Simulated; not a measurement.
# Y (P6_3/mmc) as a conductor: channels at the Fermi level, part 2 of 2

Aim: how many channels does Y (P6_3/mmc) offer at the Fermi level, and how does that depend on direction?

unnamed code; plane-wave DFT, PBE, PAW files; ballistic transport by layer matching (Landauer), zero bias.

So far, lead conductance per cell (G₀): step 3 (current along the normal of (001)) 1.41.

## 7. Transmission mesh of span 20 Å

This rung of the mesh ladder takes 8×8 points.

This step: plane-wave DFT, PBE, PAW files; ballistic transport by layer matching (Landauer), zero bias.

System of this step: Y. It takes space group P6_3/mmc (No. 194, hexagonal). The conventional cell has a = 3.651 Å, b = 3.651 Å, c = 5.747 Å, α = 90.00°, β = 90.00°, γ = 120.00°. Nearest to Y lie 12 Y at 3.56 to 3.65 Å. built on the (0 0 1) plane.

Input file input.yaml:

```yaml
crystal:
  lattice:
    - [3.6515, 0.0, 0.0]
    - [-1.82575, 3.1622917619, 0.0]
    - [0.0, 0.0, 5.7474]
  atoms:
    - { symbol: "Y", position: [0.6666666667, 0.3333333333, 0.25] }
    - { symbol: "Y", position: [0.3333333333, 0.6666666667, 0.75] }
hamiltonian:
  xc: pbe
scf:
  occupations: { method: fermi_dirac, width: 0.1 }
kpoints:
  mp_grid: { grid: [13, 13, 7] }
output:
  transmission: { leads: [[0, 0]], kmesh: [8, 8], e_range: [-0.27, 0.27], de: 0.036 }
```

Run with:

```bash
$ dft run input.yaml --threads 8 --pin off --max-ram 14336MiB --backend cpu --events-out ev --progress --plain --runs-dir out
```

Run time: 7.3 s. Hardware: 8 threads of Arm Neoverse N1, shared host; peak memory 0.47 GiB.

The run finished with changed settings (output.transmission.kmesh = [8, 8]); it serves as a test.

## 8. Transmission mesh of span 40 Å

This rung of the mesh ladder takes 14×14 points.

input.yaml: that of step 7 with these lines changed.

```diff
@@ -15,2 +15,6 @@
 output:
-  transmission: { leads: [[0, 0]], kmesh: [8, 8], e_range: [-0.27, 0.27], de: 0.036 }
+  transmission:
+    leads: [[0, 0]]
+    kmesh: [14, 14]
+    e_range: [-0.27, 0.27]
+    de: 0.036
```

The job ended after 17 s (8 threads; peak memory 0.47 GiB; 86 s of CPU time).

The run finished with changed settings (output.transmission.kmesh = [14, 14]); it serves as a test.

## 9. Transmission mesh of span 130 Å: output.transmission.kmesh = [42, 42]

This rung of the mesh ladder takes 42×42 points.

input.yaml: that of step 8 with these lines changed.

```diff
@@ -17,3 +17,3 @@
     leads: [[0, 0]]
-    kmesh: [14, 14]
+    kmesh: [42, 42]
     e_range: [-0.27, 0.27]
```

Run time: 1.8 min. Hardware: 8 threads; peak memory 0.5 GiB.

This step gave:

```yaml
free_energy: -7697.3986 eV
energy_at_zero_smearing: -7697.3364 eV
cell_area: 11.55 Å²
ballistic_conductance_of_the_lead: 9.46e14 S/m²
estimated_errors_of_the_lead_s_conductance: 0, 1.3, 0.3 % (band edges, k-mesh, distance from neutral)
lead_conductance_per_cell: 1.409 G₀
```

Per spin. Table of open channels, zone mean, lead by energy, zero at the Fermi level:

```tsv
energy (eV)	open channels, zone mean, lead
-0.270	0.957
-0.234	1.05
-0.198	1.15
-0.162	1.24
-0.126	1.27
-0.090	1.30
-0.054	1.33
-0.018	1.39
0.018	1.44
0.054	1.48
0.090	1.49
0.126	1.42
0.162	1.34
0.198	1.16
0.234	0.813
0.270	0.612
```

Open channels over k1 and k2. At -0.0180 eV from the Fermi level (the log's summary may quote the solved energy on the other side of it).

Values, 12 rows by 16 columns, each cell a mean:
```
2.00 1.99 1.86 1.94 2.00 2.00 1.93 1.86 2.00 2.00 2.00 2.00 2.00 2.00 2.00 2.00
2.00 1.58 1.00 1.08 1.37 1.43 1.10 1.00 1.21 1.81 2.00 2.00 1.27 0.45 1.67 2.00
2.00 1.81 1.04 1.00 1.07 1.43 1.43 1.21 1.00 1.05 1.88 2.00 1.97 1.05 1.46 2.00
2.00 2.00 1.29 1.11 1.35 0.29 0.29 0.29 0.78 1.33 1.20 1.86 2.00 2.00 2.00 2.00
2.00 1.77 1.08 1.19 1.14 0.00 0.00 0.00 0.00 0.33 1.35 1.13 1.41 1.80 2.00 2.00
2.00 1.63 1.00 1.03 1.09 0.00 0.00 0.00 0.00 0.00 0.10 1.13 1.00 1.04 1.70 2.00
2.00 1.97 1.41 1.01 1.12 0.84 0.03 0.00 0.00 0.00 0.00 0.38 1.35 1.00 1.14 2.00
2.00 2.00 2.00 1.81 1.44 1.18 1.20 0.14 0.00 0.00 0.00 0.38 1.57 1.00 1.69 2.00
2.00 2.00 2.00 2.00 2.00 1.73 1.08 1.18 0.82 0.84 0.86 1.16 1.22 1.00 1.85 2.00
2.00 1.84 0.29 1.27 2.00 2.00 1.53 1.00 1.00 1.12 1.14 1.06 1.00 1.00 1.31 2.00
2.00 2.00 1.40 1.07 2.00 2.00 2.00 1.67 1.25 1.17 1.63 1.71 1.47 1.14 1.37 2.00
2.00 2.00 2.00 2.00 2.00 2.00 2.00 2.00 2.00 2.00 2.00 2.00 2.00 2.00 2.00 2.00
```
Columns: k1 (b1) from -0.5 to 0.476; rows upwards: k2 (b2) from -0.5 to 0.476.

K parallel (0, 0); listed up to 1.5 Å⁻¹. Im kz of the slowest decaying states against energy, zero at the Fermi level:

```tsv
energy (eV)	decay 1 (Å⁻¹)	decay 2 (Å⁻¹)	decay 3 (Å⁻¹)
-0.270	0.312	0.731	1.26
-0.234	0.308	0.725	1.26
-0.198	0.304	0.718	1.25
-0.162	0.300	0.712	1.25
-0.126	0.295	0.706	1.25
-0.090	0.290	0.699	1.24
-0.054	0.285	0.693	1.24
-0.018	0.280	0.686	1.23
0.018	0.274	0.679	1.23
0.054	0.268	0.672	1.23
0.090	0.262	0.665	1.22
0.126	0.255	0.658	1.22
0.162	0.248	0.651	1.22
0.198	0.240	0.644	1.21
0.234	0.232	0.637	1.21
0.270	0.223	0.629	1.21
```

## 10. Conductance against the mesh

This step: plane-wave DFT, PBE, PAW files; ballistic transport by layer matching (Landauer), zero bias; conductance against the mesh across the current.

The ballistic conductance of the lead by span of the mesh:

```tsv
span of the mesh (Å)	ballistic conductance of the lead (S/m²)
20.0	1.0e15
40.0	9.2e14
70.0	9.4e14
130.0	9.5e14
```

## 11. Results

```json
{"Sharvin conductance along the normal of (001)": "9.4e14 S/m²", "Sharvin conductance along the normal of (100)": "5.6e14 S/m²", "Sharvin conductance along the normal of (110)": "5.6e14 S/m²", "DOS at the Fermi level per atom": "1.99 states/eV an atom", "r.m.s. Fermi speed": "3.1e5 m/s", "resistivity × relaxation time": "3.3e-21 Ω m s"}
```

Y (P6_3/mmc) conducts ballistically at 0.56 to 0.94×10¹⁵ S/m², near copper's free-electron value, G0 k_F²/4π = 1.14×10¹⁵ S/m² for k_F = 1.36 Å⁻¹. The mean over these directions is 0.69×10¹⁵ S/m²; for a spherical Fermi surface 3/(4 G/A) would give ρλ = 11×10⁻¹⁶ Ω m², and narrow wires want a small ρλ. The best direction conducts 1.7 times the worst, well beyond the error estimate of up to 11 % for each. This Fermi surface has several sheets, so the spherical formula is a guide alone. A ballistic conductance counts channels; it says nothing of how often electrons scatter. Among the rungs at advised settings, the program's error estimates for the conductances, leads' steps apart, run from 4.1 to 11 %.

[Logs are printed without paths, hosts, clocks, repeated set-up lines and the standing remarks that a program may print on its own settings, such as how far it seeks lower states.]

[Hosts, paths, dates, database ids (printed as entryN), source tags and the programs' standing remarks are cut or masked in the printed files.]
